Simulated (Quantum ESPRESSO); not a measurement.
## Magnetic state of KCrF3 from several starts

Wanted: the moments of KCrF3 and the energy of each order that was tried.

Main program and level: Quantum ESPRESSO 7.5; PBE with U = 3.5 eV on Cr d (ortho-atomic projectors); plane waves with GBRV 1.5 PBE potentials, no spin-orbit coupling.

## 1. The starting structure

Symmetry: C2/m, No. 12, monoclinic system. Conventional cell: a = 7.977 Å, b = 8.575 Å, c = 5.826 Å, α = 90.00°, β = 133.11°, γ = 90.00°. Nearest to K lie 12 F at 2.79 to 3.21 Å. Nearest to Cr lie 6 F at 1.98 to 2.31 Å. Nearest to Cr lie 6 F at 1.98 to 2.30 Å. Nearest to F lie 2 Cr at 1.98 to 2.30 Å and 4 K at 2.79 to 3.09 Å. F has 2 Cr at 1.98 to 2.31 Å and 4 K at 2.92 Å nearest. Nearest to F lie 2 Cr at 2.00 to 2.02 Å and 4 K at 2.84 to 3.21 Å. Farther neighbours and most contacts between anions are not listed.

The cell comes from the Crystallography Open Database.

## 2. Start 1: ferro ++

The signs are those of the starting moments on the seeded atoms, the atoms that are given a moment.

File pw.in:

```
&CONTROL
  calculation = 'scf'
  prefix = 'pwscf'
  outdir = './tmp'
  pseudo_dir = './pseudo'
  disk_io = 'nowf'
/
&SYSTEM
  ibrav = 0
  celldm(1) = 8
  nat = 10
  ntyp = 3
  ecutwfc = 40
  ecutrho = 280
  nbnd = 61
  occupations = 'smearing'
  smearing = 'fd'
  degauss = 0.00367493
  nspin = 2
  starting_magnetization(1) = 0
  starting_magnetization(2) = 0.2143
  starting_magnetization(3) = 0
/
&ELECTRONS
  conv_thr = 2d-08
  electron_maxstep = 150
  mixing_beta = 0.3
/
ATOMIC_SPECIES
K      39.0983 k_pbe_v1.4.uspp.F.UPF
Cr     51.9961 cr_pbe_v1.5.uspp.F.UPF
F      18.9984 f_pbe_v1.4.uspp.F.UPF
CELL_PARAMETERS alat
   0.9420908473870   -1.0128306056215    0.0000000000000
   0.9420908473870    1.0128306056215    0.0000000000000
  -0.9405799644852    0.0000000000000    1.0047336551355
ATOMIC_POSITIONS crystal
K       0.2516000000    0.7484000000    0.0000000000
K       0.7484000000    0.2516000000    0.0000000000
Cr      0.0000000000    0.0000000000    0.5000000000
Cr      0.5000000000    0.5000000000    0.5000000000
F       0.7980000000    0.7980000000    0.0370000000
F       0.2020000000    0.2020000000    0.9630000000
F       0.7305000000    0.2695000000    0.5000000000
F       0.2695000000    0.7305000000    0.5000000000
F       0.2800000000    0.2800000000    0.5580000000
F       0.7200000000    0.7200000000    0.4420000000
K_POINTS automatic
6 6 6 0 0 0
HUBBARD {ortho-atomic}
U Cr-3d 3.5000
```

The run is started by

```console
$ OMP_NUM_THREADS=1 mpirun -n 4 pw.x -nk 4 -in pw.in > pw.out
```

Output:

```text
Program PWSCF v.7.5 starts

     Message from routine setup:
     using ibrav=0 with symmetry is DISCOURAGED, use correct ibrav instead

     K-points division:     npool     =       4
     Subspace diagonalization in iterative solution of the eigenvalue problem:

     G-vector sticks info
     --------------------
     sticks:   dense  smooth     PW     G-vecs:    dense   smooth      PW
     Sum        2727    1559    507                77649    33571    6225

     Using Slab Decomposition

     bravais-lattice index     =            0
     lattice parameter (alat)  =       8.0000  a.u.
     unit-cell volume          =     981.7039 (a.u.)^3
     number of atoms/cell      =           10
     number of atomic types    =            3
     number of electrons       =        88.00
     number of Kohn-Sham states=           61
     kinetic-energy cutoff     =      40.0000  Ry
     charge density cutoff     =     280.0000  Ry
     scf convergence threshold =      2.0E-08
     mixing beta               =       0.3000
     number of iterations used =            8  plain     mixing
     Exchange-correlation=  SLA  PW   PBX  PBC
                           (   1   4   3   4   0   0   0)
     Hubbard projectors: ortho-atomic
     Hubbard parameters of DFT+U (Dudarev formulation) in eV:
     U(Cr-3d) =  3.5000

     Internal variables: lda_plus_u =T, lda_plus_u_kind = 0

     Internal variables: orbital_resolved =F, hub_pot_fix =F, apply_U = F

     celldm(1)=   8.000000  celldm(2)=   0.000000  celldm(3)=   0.000000
     celldm(4)=   0.000000  celldm(5)=   0.000000  celldm(6)=   0.000000

     crystal axes: (cart. coord. in units of alat)
               a(1) = (   0.942091  -1.012831   0.000000 )
               a(2) = (   0.942091   1.012831   0.000000 )
               a(3) = (  -0.940580   0.000000   1.004734 )

     reciprocal axes: (cart. coord. in units 2 pi/alat)
               b(1) = (  0.530734 -0.493666  0.496846 )
               b(2) = (  0.530734  0.493666  0.496846 )
               b(3) = ( -0.000000  0.000000  0.995289 )

     PseudoPot. # 1 for K  read from file:
     k_pbe_v1.4.uspp.F.UPF
     Pseudo is Ultrasoft + core correction, Zval =  9.0
     Generated by new atomic code, or converted to UPF format
     Using radial grid of  841 points,  6 beta functions with:
                l(1) =   0
                l(2) =   0
                l(3) =   1
                l(4) =   1
                l(5) =   2
                l(6) =   2
     Q(r) pseudized with  6 coefficients,  rinner =    1.500   1.500   1.500
                                                       1.500   1.500

     PseudoPot. # 2 for Cr read from file:
     cr_pbe_v1.5.uspp.F.UPF
     Pseudo is Ultrasoft + core correction, Zval = 14.0
     Generated by new atomic code, or converted to UPF format
     Using radial grid of  857 points,  6 beta functions with:
                l(1) =   0
                l(2) =   0
                l(3) =   1
                l(4) =   1
                l(5) =   2
                l(6) =   2
     Q(r) pseudized with  8 coefficients,  rinner =    0.950   0.950   0.950
                                                       0.950   0.950

     PseudoPot. # 3 for F  read from file:
     f_pbe_v1.4.uspp.F.UPF
     Pseudo is Ultrasoft, Zval =  7.0
     Generated by new atomic code, or converted to UPF format
     Using radial grid of  799 points,  4 beta functions with:
                l(1) =   0
                l(2) =   0
                l(3) =   1
                l(4) =   1
     Q(r) pseudized with  8 coefficients,  rinner =    0.950   0.950   0.950

     atomic species   valence    mass     pseudopotential
     K                 9.00    39.09830     K ( 1.00)
     Cr               14.00    51.99610     Cr( 1.00)
     F                 7.00    18.99840     F ( 1.00)

     Starting magnetic structure
     atomic species   magnetization
     K               0.000
     Cr              0.214
     F               0.000

      4 Sym. Ops., with inversion, found

   Cartesian axes

     site n.     atom                  positions (alat units)
         1        K      tau(   1) = (   0.9420908   0.5031742   0.0000000  )
         2        K      tau(   2) = (   0.9420908  -0.5031742   0.0000000  )
         3        Cr     tau(   3) = (  -0.4702900   0.0000000   0.5023668  )
         4        Cr     tau(   4) = (   0.4718009   0.0000000   0.5023668  )
         5        F      tau(   5) = (   1.4687755  -0.0000000   0.0371751  )
         6        F      tau(   6) = (  -0.5251738   0.0000000   0.9675585  )
         7        F      tau(   7) = (   0.4718009  -0.4669149   0.5023668  )
         8        F      tau(   8) = (   0.4718009   0.4669149   0.5023668  )
         9        F      tau(   9) = (   0.0027273  -0.0000000   0.5606414  )
        10        F      tau(  10) = (   0.9408745   0.0000000   0.4440923  )

     number of k points=    68  Fermi-Dirac smearing, width (Ry)=  0.0037
                       cart. coord. in units 2pi/alat
        k(    1) = (   0.0000000   0.0000000   0.0000000), wk =   0.0046296
        k(    2) = (   0.0000000   0.0000000   0.1658814), wk =   0.0092593
        k(    3) = (   0.0000000   0.0000000   0.3317629), wk =   0.0092593
        k(    4) = (   0.0000000   0.0000000  -0.4976443), wk =   0.0046296
        k(    5) = (   0.0884557   0.0822777   0.0828077), wk =   0.0185185
        [... 63 further k-points ...]

     Dense  grid:    77649 G-vectors     FFT dimensions: (  60,  60,  60)

     Smooth grid:    33571 G-vectors     FFT dimensions: (  45,  45,  45)

     Check: negative core charge=   -0.000004
     Generating pointlists ...
     new r_m :   0.2717 (alat units)  2.1732 (a.u.) for type    1
     new r_m :   0.1926 (alat units)  1.5408 (a.u.) for type    2
     new r_m :   0.1926 (alat units)  1.5408 (a.u.) for type    3

     Initial potential from superposition of free atoms

     starting charge      84.9931, renormalised to      88.0000

     negative rho (up, down):  1.836E-03 1.185E-03

     STARTING HUBBARD OCCUPATIONS:

     =================== HUBBARD OCCUPATIONS ===================
     ------------------------ ATOM    3 ------------------------
     Tr[ns(  3)] (up, down, total) =   3.40000  0.00000  3.40000
     Atomic magnetic moment for atom   3 =   3.40000
     [... lines left out ...]
     ------------------------ ATOM    4 ------------------------
     Tr[ns(  4)] (up, down, total) =   3.40000  0.00000  3.40000
     Atomic magnetic moment for atom   4 =   3.40000
     [... lines left out ...]
     Number of occupied Hubbard levels =    6.8000

     Atomic wfc used for Hubbard projectors are orthogonalized

     Starting wfcs are   60 randomized atomic wfcs +    1 random wfcs

     Self-consistent Calculation

     iteration #  1     ecut=    40.00 Ry     beta= 0.30
     Davidson diagonalization with overlap
     ethr =  1.00E-02,  avg # of iterations =  8.2

     =================== HUBBARD OCCUPATIONS ===================
     ------------------------ ATOM    3 ------------------------
     Tr[ns(  3)] (up, down, total) =   4.11206  0.20261  4.31467
     Atomic magnetic moment for atom   3 =   3.90945
     [... lines left out ...]
     ------------------------ ATOM    4 ------------------------
     Tr[ns(  4)] (up, down, total) =   4.07495  0.20919  4.28414
     Atomic magnetic moment for atom   4 =   3.86576
     [... lines left out ...]
     Number of occupied Hubbard levels =    8.5988

     Threshold (ethr) on eigenvalues was too large:
     Diagonalizing with lowered threshold

     Davidson diagonalization with overlap
     ethr =  4.49E-04,  avg # of iterations =  2.2

     negative rho (up, down):  9.385E-04 1.929E-03

     total energy              =    -757.35647848 Ry
     estimated scf accuracy    <       0.40986455 Ry

     total magnetization       =     8.00 Bohr mag/cell
     absolute magnetization    =     8.13 Bohr mag/cell

     iteration #  2     ecut=    40.00 Ry     beta= 0.30
     Davidson diagonalization with overlap
     ethr =  4.66E-04,  avg # of iterations =  2.0

     negative rho (up, down):  0.000E+00 2.741E-03

     total energy              =    -757.40031970 Ry
     estimated scf accuracy    <       0.14641130 Ry

     total magnetization       =     8.00 Bohr mag/cell
     absolute magnetization    =     8.09 Bohr mag/cell

     iteration #  3     ecut=    40.00 Ry     beta= 0.30
     Davidson diagonalization with overlap
     ethr =  1.66E-04,  avg # of iterations =  8.9

     negative rho (up, down):  0.000E+00 6.717E-03

     total energy              =    -757.42245583 Ry
     estimated scf accuracy    <       0.03219762 Ry

     total magnetization       =     8.00 Bohr mag/cell
     absolute magnetization    =     8.10 Bohr mag/cell

     [... further iterations left out ...]

     iteration # 10     ecut=    40.00 Ry     beta= 0.30
     Davidson diagonalization with overlap
     ethr =  6.65E-10,  avg # of iterations =  2.5

     negative rho (up, down):  0.000E+00 1.067E-02

     total energy              =    -757.42854401 Ry
     estimated scf accuracy    <       0.00000033 Ry

     total magnetization       =     8.00 Bohr mag/cell
     absolute magnetization    =     8.11 Bohr mag/cell

     iteration # 11     ecut=    40.00 Ry     beta= 0.30
     Davidson diagonalization with overlap
     ethr =  3.77E-10,  avg # of iterations =  2.5

     negative rho (up, down):  0.000E+00 1.067E-02

     total energy              =    -757.42854485 Ry
     estimated scf accuracy    <       0.00000012 Ry

     total magnetization       =     8.00 Bohr mag/cell
     absolute magnetization    =     8.11 Bohr mag/cell

     iteration # 12     ecut=    40.00 Ry     beta= 0.30
     Davidson diagonalization with overlap
     ethr =  1.31E-10,  avg # of iterations =  3.4

     negative rho (up, down):  0.000E+00 1.068E-02

     total energy              =    -757.42854517 Ry
     estimated scf accuracy    <       0.00000004 Ry

     total magnetization       =     8.00 Bohr mag/cell
     absolute magnetization    =     8.11 Bohr mag/cell

     iteration # 13     ecut=    40.00 Ry     beta= 0.30
     Davidson diagonalization with overlap
     ethr =  4.35E-11,  avg # of iterations =  3.8

     negative rho (up, down):  0.000E+00 1.068E-02

     Magnetic moment per site  (integrated on atomic sphere of radius R)
     atom   1 (R=0.272)  charge=  7.5651  magn=  0.0018
     atom   2 (R=0.272)  charge=  7.5651  magn=  0.0018
     atom   3 (R=0.193)  charge= 11.0159  magn=  3.1202
     atom   4 (R=0.193)  charge= 11.0199  magn=  3.1160
     atom   5 (R=0.193)  charge=  6.4767  magn=  0.0273
     atom   6 (R=0.193)  charge=  6.4767  magn=  0.0273
     atom   7 (R=0.193)  charge=  6.4763  magn=  0.0276
     atom   8 (R=0.193)  charge=  6.4763  magn=  0.0276
     atom   9 (R=0.193)  charge=  6.4984  magn=  0.0171
     atom  10 (R=0.193)  charge=  6.4984  magn=  0.0171

     End of self-consistent calculation

     =================== HUBBARD OCCUPATIONS ===================
     ------------------------ ATOM    3 ------------------------
     Tr[ns(  3)] (up, down, total) =   4.10521  0.21852  4.32373
     Atomic magnetic moment for atom   3 =   3.88668
     [... lines left out ...]
     ------------------------ ATOM    4 ------------------------
     Tr[ns(  4)] (up, down, total) =   4.10225  0.22404  4.32629
     Atomic magnetic moment for atom   4 =   3.87821
     [... lines left out ...]
     Number of occupied Hubbard levels =    8.6500

     Number of k-points >= 100: set verbosity='high' to print the bands.

     the Fermi energy is     8.0506 ev

!    total energy              =    -757.42854543 Ry
     estimated scf accuracy    <          4.7E-09 Ry
     smearing contrib. (-TS)   =      -0.00000000 Ry
     internal energy E=F+TS    =    -757.42854543 Ry

     The total energy is F=E-TS. E is the sum of the following terms:
     one-electron contribution =    -420.00432143 Ry
     hartree contribution      =     250.88286199 Ry
     xc contribution           =    -120.18471186 Ry
     ewald contribution        =    -468.22469093 Ry
     Hubbard energy            =       0.10231682 Ry

     total magnetization       =     8.00 Bohr mag/cell
     absolute magnetization    =     8.11 Bohr mag/cell

     convergence has been achieved in  13 iterations

=------------------------------------------------------------------------------=
   JOB DONE.
=------------------------------------------------------------------------------=
```

Wall time 3 min (4 MPI ranks of Intel Xeon Platinum 8559C (Emerald Rapids), shared host); peak memory 1.3 GiB.

Spin moment in the atom's sphere by atom:

```
atom  spin moment in the atom's sphere (μB)
  K1                                   0.00
  K2                                   0.00
 Cr3                                   3.12
 Cr4                                   3.12
  F5                                   0.03
  F6                                   0.03
  F7                                   0.03
  F8                                   0.03
  F9                                   0.02
 F10                                   0.02
```

Read from the output:

```yaml
smearing_term_ts: 8.42e-11 eV
magnetization: 8 μB
absolute_magnetization: 8.107 μB
final_state: ferromagnetic
```

Spin density in the bc plane of the conventional cell at fractional x = 0.000, with atoms of K and Cr and F within 0.2 Å of it.

Ten even steps from '0' (-0.1 e/Å³) to '9' (4.4 e/Å³), each cell a mean:
```
000000000000000000000000
000000000000000000000000
000000000000000000000000
000000000000000000000000
000000000000000000000000
100000000000000000000000
520000000014420000000014
961000000006820000000029
841000000016830000000027
210000000002210000000002
000000000000000000000000
000000000000000000000000
000000000000000000000000
000000000000000000000000
000000000000000000000000
000000000000000000000000
```
Columns run along b (8.6 Å), rows up along c (5.8 Å), edges of the conventional cell, whose origin can differ from the input's. Atoms in or near the plane, at fractional coordinates: K at (0.75, 0.00), K at (0.25, 0.00), Cr at (0.00, 0.50), Cr at (0.50, 0.50), F at (0.27, 0.50), F at (0.73, 0.50).

Valence density in the bc plane of the conventional cell at fractional x = 0.000, with atoms of K and Cr and F within 0.2 Å of it. It is the smooth field of the valence electrons, not physical close to the nuclei.

Ten steps, logarithmic in the rise over the least value, from '_' (0 e/Å³) to '@' (13 e/Å³), each cell a mean:
```
______--**##****==..__________--**##****==..____
______..==****++--..__________::==****++::..____
________..----::..______________::----::..______
....________..______________________..________..
....________....____........______....______....
==--......::----::..::====--....::----::....::==
@@##--..--++##**==::++%%@@##----++####==::::++%%
@@@@==::==##@@%%++--##@@@@%%====##@@@@++::--##@@
@@%%==::--##@@%%++--**@@@@%%====##@@%%++::--**@@
##++::..::==++++--::==**##++::::==++++--....==**
--::..__....::::......::::::......::::..____..::
....__________________......__________________..
..________......________________........______..
______..::====--::____________..--====--..______
______::++******==..__________::++******--..____
______--******##++::________..--********==..____
```
Columns run along b (8.6 Å), rows up along c (5.8 Å), edges of the conventional cell, whose origin can differ from the input's. Atoms in or near the plane, at fractional coordinates: K at (0.75, 0.00), K at (0.25, 0.00), Cr at (0.00, 0.50), Cr at (0.50, 0.50), F at (0.27, 0.50), F at (0.73, 0.50).

[end of part 1 of 2]

[Logs and program files are shortened in this print: banners, set-up blocks, solver, clock and traceback lines can be left out without a mark of their own.]

[Logs are printed without paths, hosts, clocks, repeated set-up lines and the standing remarks that a program may print on its own settings, such as how far it seeks lower states.]

[Hosts, paths, dates, database ids (printed as entryN), source tags and the programs' standing remarks are cut or masked in the printed files.]

[Where a cell is said to come from a database of computed structures, the database is the Materials Project.]
